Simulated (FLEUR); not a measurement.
# NaFeO2: which magnetic order is lowest

A self-consistent run ends on one state, which hangs on the start. Several orders of NaFeO2 are started in FLEUR and their energies compared.

Program: FLEUR MaX-R8.1. Level of theory: PBE with U = 4.5 eV on Fe d; all-electron FLAPW, Dirac cores, scalar-relativistic bands. Results are calculated unless marked as measured.

Most raw output is cut from this account.

**1. The starting structure**

Symmetry: R-3m, No. 166, trigonal system. Conventional cell: a = 3.018 Å, b = 3.018 Å, c = 16.011 Å, α = 90.00°, β = 90.00°, γ = 120.00°. Nearest to Na lie 6 O at 2.35 Å. Fe has 6 O at 2.06 Å nearest. O has 3 Fe at 2.06 Å and 3 Na at 2.35 Å nearest. Farther neighbours and most contacts between anions are not listed.

Structure file:

```cif
data_structure
_symmetry_space_group_name_H-M 'P 1'
_symmetry_Int_Tables_number 1
_cell_length_a 5.6143
_cell_length_b 5.6143
_cell_length_c 5.6143
_cell_angle_alpha 31.183
_cell_angle_beta 31.183
_cell_angle_gamma 31.183
_cell_volume 42.10
loop_
_atom_site_label
_atom_site_type_symbol
_atom_site_fract_x
_atom_site_fract_y
_atom_site_fract_z
_atom_site_occupancy
Na1 Na 0.00000 0.00000 0.00000 1
Fe2 Fe 0.50000 0.50000 0.50000 1
O3 O 0.76514 0.76514 0.76514 1
O4 O 0.23486 0.23486 0.23486 1
```

The cell comes from a database of computed structures and need not be the stable phase.

**2. Run 1 (ferro +)**

The parallel start comes first: it shows whether parallel moments hold. A Hubbard U acts on the open shell, since semilocal functionals spread its electrons too much.

inpgen writes inp.xml from crystal.txt; cutoffs, mixing, functional, smearing and local orbitals are then set in the file. The k list default-1 (kpts.xml, not shown) is a Γ-centred 10×10×10 mesh; where the ranks do not divide the number of points, some are split in two of half the weight.

Contents of inp.xml:

```
<?xml version="1.0" encoding="UTF-8" standalone="no"?>
<fleurInput fleurInputVersion="0.39">
   <comment>
      NaFeO2
   </comment>
   <calculationSetup>
      <cutoffs Kmax="4.38" Gmax="13.1" GmaxXC="13.1" numbands="0"/>
      <scfLoop itmax="120" minDistance="0.0001" maxIterBroyd="15" imix="Anderson" alpha="0.05" precondParam="0.0" spinf="2.0" sdNocoIR="T"/>
      <coreElectrons ctail="T" frcor="F" kcrel="0" coretail_lmax="0"/>
      <xcFunctional name="pbe" relativisticCorrections="F"/>
      <magnetism jspins="2"/>
      <soc l_soc="F" theta="0.0" phi="0.0" spav="F"/>
      <expertModes spex="0" secvar="F"/>
      <geometryOptimization l_f="F" forcealpha="1.0" forcemix="BFGS" epsdisp="0.00001" epsforce="0.00001"/>
      <ldaU l_linMix="F" mixParam="0.05" spinf="1.0"/>
   </calculationSetup>
   <cell>
      <bzIntegration valenceElectrons="37.0" mode="hist" fermiSmearingEnergy="0.00183747">
         <kPointListSelection listName="default-1"/>
         <xi:include xmlns:xi="http://www.w3.org/2001/XInclude" href="kpts.xml"> </xi:include>
      </bzIntegration>
      <xi:include xmlns:xi="http://www.w3.org/2001/XInclude" href="sym.xml"> </xi:include>
      <bulkLattice scale="1.0">
         <bravaisMatrix>
            <row-1>    2.8516023809385609     1.6463734022510983    10.0855717271345586</row-1>
            <row-2>   -2.8516023809385609     1.6463734022510983    10.0855717271345586</row-2>
            <row-3>    0.0000000000000000    -3.2927468045021966    10.0855717271345586</row-3>
         </bravaisMatrix>
      </bulkLattice>
   </cell>
   <atomSpecies>
      <species name="Sodium (Na)" element="Na" atomicNumber="11">
         <mtSphere radius="2.8" gridPoints="925" logIncrement="0.012"/>
         <atomicCutoffs lmax="10" lnonsphr="8"/>
         <electronConfig flipSpins="F">
            <coreConfig>(1s1/2)</coreConfig>
            <valenceConfig>(2s1/2) (2p1/2) (2p3/2) (3s1/2)</valenceConfig>
            <stateOccupation state="(3s1/2)" spinUp="0.500000" spinDown="0.500000"/>
         </electronConfig>
         <energyParameters s="3" p="3" d="3" f="4"/>
         <lo type="SCLO" l="0" n="2" eDeriv="0"/>
         <lo type="SCLO" l="1" n="2" eDeriv="0"/>
      </species>
      <species name="Iron (Fe) 4.000" element="Fe" atomicNumber="26">
         <mtSphere radius="2.42" gridPoints="801" logIncrement="0.015"/>
         <atomicCutoffs lmax="10" lnonsphr="8"/>
         <electronConfig flipSpins="F">
            <coreConfig>(1s1/2) (2s1/2) (2p1/2) (2p3/2)</coreConfig>
            <valenceConfig>(3s1/2) (3p1/2) (3p3/2) (4s1/2) (3d3/2) (3d5/2)</valenceConfig>
            <stateOccupation state="(3d3/2)" spinUp="2.0" spinDown="0.4"/>
            <stateOccupation state="(3d5/2)" spinUp="3.0" spinDown="0.6"/>
         </electronConfig>
         <energyParameters s="4" p="4" d="3" f="4"/>
         <ldaU l="2" U="4.5" J="0.0" l_amf="F"/>
         <lo type="SCLO" l="0" n="3" eDeriv="0"/>
         <lo type="SCLO" l="1" n="3" eDeriv="0"/>
      </species>
      <species name="Oxygen (O)" element="O" atomicNumber="8">
         <mtSphere radius="1.37" gridPoints="453" logIncrement="0.023"/>
         <atomicCutoffs lmax="6" lnonsphr="4"/>
         <electronConfig flipSpins="F">
            <coreConfig>(1s1/2)</coreConfig>
            <valenceConfig>(2s1/2) (2p1/2) (2p3/2)</valenceConfig>
            <stateOccupation state="(2p1/2)" spinUp="0.666667" spinDown="0.666667"/>
            <stateOccupation state="(2p3/2)" spinUp="1.333333" spinDown="1.333333"/>
         </electronConfig>
         <energyParameters s="2" p="2" d="3" f="4"/>
      </species>
   </atomSpecies>
   <atomGroups>
      <atomGroup species="Sodium (Na)">
         <relPos label="                   1">.0000000000 .0000000000 .0000000000</relPos>
         <force calculate="T" relaxXYZ="TTT"/>
      </atomGroup>
      <atomGroup species="Iron (Fe) 4.000">
         <relPos label="                   2">1.000/2.000 1.000/2.000 1.000/2.000</relPos>
         <force calculate="T" relaxXYZ="TTT"/>
      </atomGroup>
      <atomGroup species="Oxygen (O)">
         <relPos label="                   3">-.2348611600 -.2348611600 -.2348611600</relPos>
         <relPos label="                   4">.2348611600 .2348611600 .2348611600</relPos>
         <force calculate="T" relaxXYZ="TTT"/>
      </atomGroup>
   </atomGroups>
   <output dos="F" band="F" slice="F">
      <bandDOS minEnergy="-.5*Htr" maxEnergy="0.5*Htr" sigma="0.015" storeEVData="T"/>
      <plotting iplot="0" polar="F">
         <plot TwoD="T" vec1="  1.0  0.0  0.0" vec2="  0.0  1.0  0.0" vec3="  0.0  0.0  1.0" zero="  0.0  0.0  0.0" file="plot"/>
      </plotting>
      <moessbauerParams electricFieldGradient="F" isomerShift="F" coreHyperfine="F" valenceHyperfine="F"/>
   </output>
</fleurInput>
```

Contents of crystal.txt:

```
NaFeO2
&input film=F cartesian=F /
1.50900299457  0.87122328512  5.33705471700
-1.50900299457  0.87122328512  5.33705471700
0.00000000000  -1.74244657024  5.33705471700
1.8897261246
1.0 1.0 1.0

4
11 0.00000000000  0.00000000000  0.00000000000
26 0.50000000000  0.50000000000  0.50000000000 : 4.000
8 0.76513884000  0.76513884000  0.76513884000
8 0.23486116000  0.23486116000  0.23486116000

&kpt div1=10 div2=10 div3=10 gamma=T /
```

On the command line:

```
$ OMP_NUM_THREADS=1 inpgen -f crystal.txt > inpgen.log  # inp.xml is then edited as shown
$ OMP_NUM_THREADS=1 mpirun -n 4 fleur_MPI > fleur.log
```

The job ended after 96 s (4 MPI ranks of Intel Xeon Platinum 8375C at 2.90GHz (Ice Lake), shared host; peak memory 0.37 GiB; 6.4 min of CPU time).

Spin moment in the muffin-tin sphere by atom:

```tsv
atom	spin moment in the muffin-tin sphere (μB)
Na1	0.04
Fe2	4.27
O3	0.27
O4	0.27
```

This step gave:

```yaml
free_energy: -43149.9306 eV
program_s_band_gap_on_this_mesh_in_a_metal_only_a_level_spacing: 1.675 eV
magnetization: 5 μB
final_state: ferromagnetic
```

After 21 cycles the largest moment stands at 4.27 μB.

**3. Order 2, typed as antiferro q=(1/2,1/2,1/2) +-**

An opposed order shows whether neighbours prefer unlike signs.

The cell is doubled to 8 atoms to hold this order. The mesh is halved along the doubled vector, so that both cells sample the same points. The k list default-1 (kpts.xml, not shown) is a Γ-centred 5×10×10 mesh.

Changes to inp.xml since step 2:

```diff
@@ -17,3 +17,3 @@
    <cell>
-      <bzIntegration valenceElectrons="37.0" mode="hist" fermiSmearingEnergy="0.00183747">
+      <bzIntegration valenceElectrons="74.0" mode="hist" fermiSmearingEnergy="0.00183747">
          <kPointListSelection listName="default-1"/>
@@ -24,5 +24,5 @@
          <bravaisMatrix>
-            <row-1>    2.8516023809385609     1.6463734022510983    10.0855717271345586</row-1>
-            <row-2>   -2.8516023809385609     1.6463734022510983    10.0855717271345586</row-2>
-            <row-3>    0.0000000000000000    -3.2927468045021966    10.0855717271345586</row-3>
+            <row-1>    5.7032047619149164     3.2927468044644024    20.1711434542502204</row-1>
+            <row-2>    0.0000000000566918     3.2927468044644024    20.1711434542691173</row-2>
+            <row-3>    2.8516023809763555    -1.6463734022888930    20.1711434542502204</row-3>
          </bravaisMatrix>
@@ -57,2 +57,16 @@
       </species>
+      <species name="Iron (Fe) -4.000" element="Fe" atomicNumber="26">
+         <mtSphere radius="2.42" gridPoints="801" logIncrement="0.015"/>
+         <atomicCutoffs lmax="10" lnonsphr="8"/>
+         <electronConfig flipSpins="F">
+            <coreConfig>(1s1/2) (2s1/2) (2p1/2) (2p3/2)</coreConfig>
+            <valenceConfig>(3s1/2) (3p1/2) (3p3/2) (4s1/2) (3d3/2) (3d5/2)</valenceConfig>
+            <stateOccupation state="(3d3/2)" spinUp="0.4" spinDown="2.0"/>
+            <stateOccupation state="(3d5/2)" spinUp="0.6" spinDown="3.0"/>
+         </electronConfig>
+         <energyParameters s="4" p="4" d="3" f="4"/>
+         <ldaU l="2" U="4.5" J="0.0" l_amf="F"/>
+         <lo type="SCLO" l="0" n="3" eDeriv="0"/>
+         <lo type="SCLO" l="1" n="3" eDeriv="0"/>
+      </species>
       <species name="Oxygen (O)" element="O" atomicNumber="8">
@@ -71,3 +85,4 @@
       <atomGroup species="Sodium (Na)">
-         <relPos label="                   1">.0000000000 .0000000000 .0000000000</relPos>
+         <relPos label="                   1">-1.000/4.000 .0000000000 .0000000000</relPos>
+         <relPos label="                   2">1.000/4.000 .0000000000 .0000000000</relPos>
          <force calculate="T" relaxXYZ="TTT"/>
@@ -75,3 +90,7 @@
       <atomGroup species="Iron (Fe) 4.000">
-         <relPos label="                   2">1.000/2.000 1.000/2.000 1.000/2.000</relPos>
+         <relPos label="                   3">1.000/2.000 1.000/2.000 1.000/2.000</relPos>
+         <force calculate="T" relaxXYZ="TTT"/>
+      </atomGroup>
+      <atomGroup species="Iron (Fe) -4.000">
+         <relPos label="                   4">.0000000000 1.000/2.000 1.000/2.000</relPos>
          <force calculate="T" relaxXYZ="TTT"/>
@@ -79,4 +98,9 @@
       <atomGroup species="Oxygen (O)">
-         <relPos label="                   3">-.2348611600 -.2348611600 -.2348611600</relPos>
-         <relPos label="                   4">.2348611600 .2348611600 .2348611600</relPos>
+         <relPos label="                   5">.3674305800 -.2348611600 -.2348611600</relPos>
+         <relPos label="                   7">-.3674305800 .2348611600 .2348611600</relPos>
+         <force calculate="T" relaxXYZ="TTT"/>
+      </atomGroup>
+      <atomGroup species="Oxygen (O)">
+         <relPos label="                   6">-.1325694200 -.2348611600 -.2348611600</relPos>
+         <relPos label="                   8">.1325694200 .2348611600 .2348611600</relPos>
          <force calculate="T" relaxXYZ="TTT"/>
```

Contents of crystal.txt:

```
NaFeO2
&input film=F cartesian=F /
3.01800598916  1.74244657022  10.67410943399
0.00000000003  1.74244657022  10.67410943400
1.50900299459  -0.87122328514  10.67410943399
1.8897261246
1.0 1.0 1.0

8
11 0.00000000000  0.00000000000  0.00000000000
11 0.50000000000  0.00000000000  0.00000000000
26 0.75000000000  0.50000000000  0.50000000000 : 4.000
26 0.25000000000  0.50000000000  0.50000000000 : -4.000
8 0.61743058000  0.76513884000  0.76513884000
8 0.11743058000  0.76513884000  0.76513884000
8 0.88256942000  0.23486116000  0.23486116000
8 0.38256942000  0.23486116000  0.23486116000

&kpt div1=5 div2=10 div3=10 gamma=T /
```

The job ended after 16 min (4 MPI ranks; peak memory 1.1 GiB).

Spin moment in the muffin-tin sphere by atom:

```tsv
atom	spin moment in the muffin-tin sphere (μB)
Na1	0.00
Na2	0.00
Fe3	4.26
Fe4	-4.26
O5	-0.26
O6	0.26
O7	-0.26
O8	0.26
```

This step gave:

- free energy: -86299.8651 eV
- program's band gap on this mesh (in a metal only a level spacing): 1.765 eV
- magnetization: 0 μB
- final state: antiferromagnetic

It lies 1.93 meV a seeded atom under the first start, and its largest moment is 4.26 μB against 4.27 μB.

**4. Order 3, typed as antiferro q=(0,1/2,1/2) +-**

Another pattern of signs weighs the neighbour shells otherwise.

This order needs a doubled cell of 8 atoms. The mesh is halved along the doubled vector, so that both cells sample the same points. The k list default-1 (kpts.xml, not shown) is a Γ-centred 10×5×10 mesh.

Changes to inp.xml since step 3:

```diff
@@ -24,5 +24,5 @@
          <bravaisMatrix>
-            <row-1>    5.7032047619149164     3.2927468044644024    20.1711434542502204</row-1>
-            <row-2>    0.0000000000566918     3.2927468044644024    20.1711434542691173</row-2>
-            <row-3>    2.8516023809763555    -1.6463734022888930    20.1711434542502204</row-3>
+            <row-1>    2.8516023809385609     1.6463734022699956    10.0855717271345586</row-1>
+            <row-2>   -5.7032047618960195     3.2927468044455050    20.1711434542502204</row-2>
+            <row-3>   -2.8516023810141502    -1.6463734022699956    20.1711434542691173</row-3>
          </bravaisMatrix>
@@ -85,4 +85,7 @@
       <atomGroup species="Sodium (Na)">
-         <relPos label="                   1">-1.000/4.000 .0000000000 .0000000000</relPos>
-         <relPos label="                   2">1.000/4.000 .0000000000 .0000000000</relPos>
+         <relPos label="                   1">.0000000000 .0000000000 .0000000000</relPos>
+         <force calculate="T" relaxXYZ="TTT"/>
+      </atomGroup>
+      <atomGroup species="Sodium (Na)">
+         <relPos label="                   2">.0000000000 1.000/2.000 .0000000000</relPos>
          <force calculate="T" relaxXYZ="TTT"/>
@@ -90,3 +93,3 @@
       <atomGroup species="Iron (Fe) 4.000">
-         <relPos label="                   3">1.000/2.000 1.000/2.000 1.000/2.000</relPos>
+         <relPos label="                   3">1.000/2.000 .0000000000 1.000/2.000</relPos>
          <force calculate="T" relaxXYZ="TTT"/>
@@ -94,3 +97,3 @@
       <atomGroup species="Iron (Fe) -4.000">
-         <relPos label="                   4">.0000000000 1.000/2.000 1.000/2.000</relPos>
+         <relPos label="                   4">1.000/2.000 1.000/2.000 1.000/2.000</relPos>
          <force calculate="T" relaxXYZ="TTT"/>
@@ -98,4 +101,4 @@
       <atomGroup species="Oxygen (O)">
-         <relPos label="                   5">.3674305800 -.2348611600 -.2348611600</relPos>
-         <relPos label="                   7">-.3674305800 .2348611600 .2348611600</relPos>
+         <relPos label="                   5">-.2348611600 .0000000000 -.2348611600</relPos>
+         <relPos label="                   7">.2348611600 .0000000000 .2348611600</relPos>
          <force calculate="T" relaxXYZ="TTT"/>
@@ -103,4 +106,4 @@
       <atomGroup species="Oxygen (O)">
-         <relPos label="                   6">-.1325694200 -.2348611600 -.2348611600</relPos>
-         <relPos label="                   8">.1325694200 .2348611600 .2348611600</relPos>
+         <relPos label="                   6">-.2348611600 1.000/2.000 -.2348611600</relPos>
+         <relPos label="                   8">.2348611600 1.000/2.000 .2348611600</relPos>
          <force calculate="T" relaxXYZ="TTT"/>
```

Contents of crystal.txt:

```
NaFeO2
&input film=F cartesian=F /
1.50900299457  0.87122328513  5.33705471700
-3.01800598915  1.74244657021  10.67410943399
-1.50900299461  -0.87122328513  10.67410943400
1.8897261246
1.0 1.0 1.0

8
11 0.00000000000  0.00000000000  0.00000000000
11 0.00000000000  0.50000000000  0.00000000000
26 0.50000000000  0.00000000000  0.50000000000 : 4.000
26 0.50000000000  0.50000000000  0.50000000000 : -4.000
8 0.76513884000  0.00000000000  0.76513884000
8 0.76513884000  0.50000000000  0.76513884000
8 0.23486116000  0.00000000000  0.23486116000
8 0.23486116000  0.50000000000  0.23486116000

&kpt div1=10 div2=5 div3=10 gamma=T /
```

Run time: 22 min. Hardware: 4 MPI ranks; peak memory 1.1 GiB; 87 min of CPU time.

Spin moment in the muffin-tin sphere by atom:

```tsv
atom	spin moment in the muffin-tin sphere (μB)
Na1	0.03
Na2	-0.03
Fe3	4.23
Fe4	-4.23
O5	-0.09
O6	0.09
O7	-0.09
O8	0.09
```

Numbers from this step:

```
free energy                                                       : -86299.8780 eV
program's band gap on this mesh (in a metal only a level spacing) : 2.014 eV
magnetization                                                     : 0 μB
final state                                                       : antiferromagnetic
```

It lies 8.37 meV a seeded atom under the first start, and its largest moment is 4.23 μB against 4.27 μB.

**5. Run 4 (antiferro q=(0,0,1/2) +-)**

Reversing part of the moments tests the sign of the couplings between them.

This order needs a doubled cell of 8 atoms. The mesh is halved along the doubled vector, so that both cells sample the same points. The k list default-1 (kpts.xml, not shown) is a Γ-centred 10×10×5 mesh.

Changes to inp.xml since step 4:

```diff
@@ -24,5 +24,5 @@
          <bravaisMatrix>
-            <row-1>    2.8516023809385609     1.6463734022699956    10.0855717271345586</row-1>
-            <row-2>   -5.7032047618960195     3.2927468044455050    20.1711434542502204</row-2>
-            <row-3>   -2.8516023810141502    -1.6463734022699956    20.1711434542691173</row-3>
+            <row-1>    2.8516023809952529     1.6463734022133039    10.0855717271345586</row-1>
+            <row-2>   -2.8516023809952529     1.6463734022133039    10.0855717271345586</row-2>
+            <row-3>    0.0000000000000000    -6.5854936088532154    20.1711434542691173</row-3>
          </bravaisMatrix>
@@ -85,7 +85,4 @@
       <atomGroup species="Sodium (Na)">
-         <relPos label="                   1">.0000000000 .0000000000 .0000000000</relPos>
-         <force calculate="T" relaxXYZ="TTT"/>
-      </atomGroup>
-      <atomGroup species="Sodium (Na)">
-         <relPos label="                   2">.0000000000 1.000/2.000 .0000000000</relPos>
+         <relPos label="                   1">.0000000000 .0000000000 -1.000/4.000</relPos>
+         <relPos label="                   2">.0000000000 .0000000000 1.000/4.000</relPos>
          <force calculate="T" relaxXYZ="TTT"/>
@@ -93,3 +90,3 @@
       <atomGroup species="Iron (Fe) 4.000">
-         <relPos label="                   3">1.000/2.000 .0000000000 1.000/2.000</relPos>
+         <relPos label="                   3">1.000/2.000 1.000/2.000 .0000000000</relPos>
          <force calculate="T" relaxXYZ="TTT"/>
@@ -101,4 +98,4 @@
       <atomGroup species="Oxygen (O)">
-         <relPos label="                   5">-.2348611600 .0000000000 -.2348611600</relPos>
-         <relPos label="                   7">.2348611600 .0000000000 .2348611600</relPos>
+         <relPos label="                   5">-.2348611600 -.2348611600 .1325694200</relPos>
+         <relPos label="                   7">.2348611600 .2348611600 -.1325694200</relPos>
          <force calculate="T" relaxXYZ="TTT"/>
@@ -106,4 +103,4 @@
       <atomGroup species="Oxygen (O)">
-         <relPos label="                   6">-.2348611600 1.000/2.000 -.2348611600</relPos>
-         <relPos label="                   8">.2348611600 1.000/2.000 .2348611600</relPos>
+         <relPos label="                   6">-.2348611600 -.2348611600 -.3674305800</relPos>
+         <relPos label="                   8">.2348611600 .2348611600 .3674305800</relPos>
          <force calculate="T" relaxXYZ="TTT"/>
```

Contents of crystal.txt:

```
NaFeO2
&input film=F cartesian=F /
1.50900299460  0.87122328510  5.33705471700
-1.50900299460  0.87122328510  5.33705471700
0.00000000000  -3.48489314040  10.67410943400
1.8897261246
1.0 1.0 1.0

8
11 0.00000000000  0.00000000000  0.00000000000
11 0.00000000000  0.00000000000  0.50000000000
26 0.50000000000  0.50000000000  0.25000000000 : 4.000
26 0.50000000000  0.50000000000  0.75000000000 : -4.000
8 0.76513884000  0.76513884000  0.38256942000
8 0.76513884000  0.76513884000  0.88256942000
8 0.23486116000  0.23486116000  0.11743058000
8 0.23486116000  0.23486116000  0.61743058000

&kpt div1=10 div2=10 div3=5 gamma=T /
```

It took 10 min on 4 MPI ranks; peak memory 0.84 GiB.

Numbers from this step:

- free energy: -86299.8798 eV
- program's band gap on this mesh (in a metal only a level spacing): 2.003 eV
- magnetization: 0 μB
- final state: antiferromagnetic
- largest moment: 4.234 μB

It lies 9.24 meV a seeded atom under the first start, and its largest moment is 4.23 μB against 4.27 μB.

[end of part 1 of 2]

[Logs and program files are shortened in this print: banners, set-up blocks, solver, clock and traceback lines can be left out without a mark of their own.]

[Logs are printed without paths, hosts, clocks, repeated set-up lines and the standing remarks that a program may print on its own settings, such as how far it seeks lower states.]

[Hosts, paths, dates, database ids (printed as entryN), source tags and the programs' standing remarks are cut or masked in the printed files.]

[Where a cell is said to come from a database of computed structures, the database is the Materials Project.]
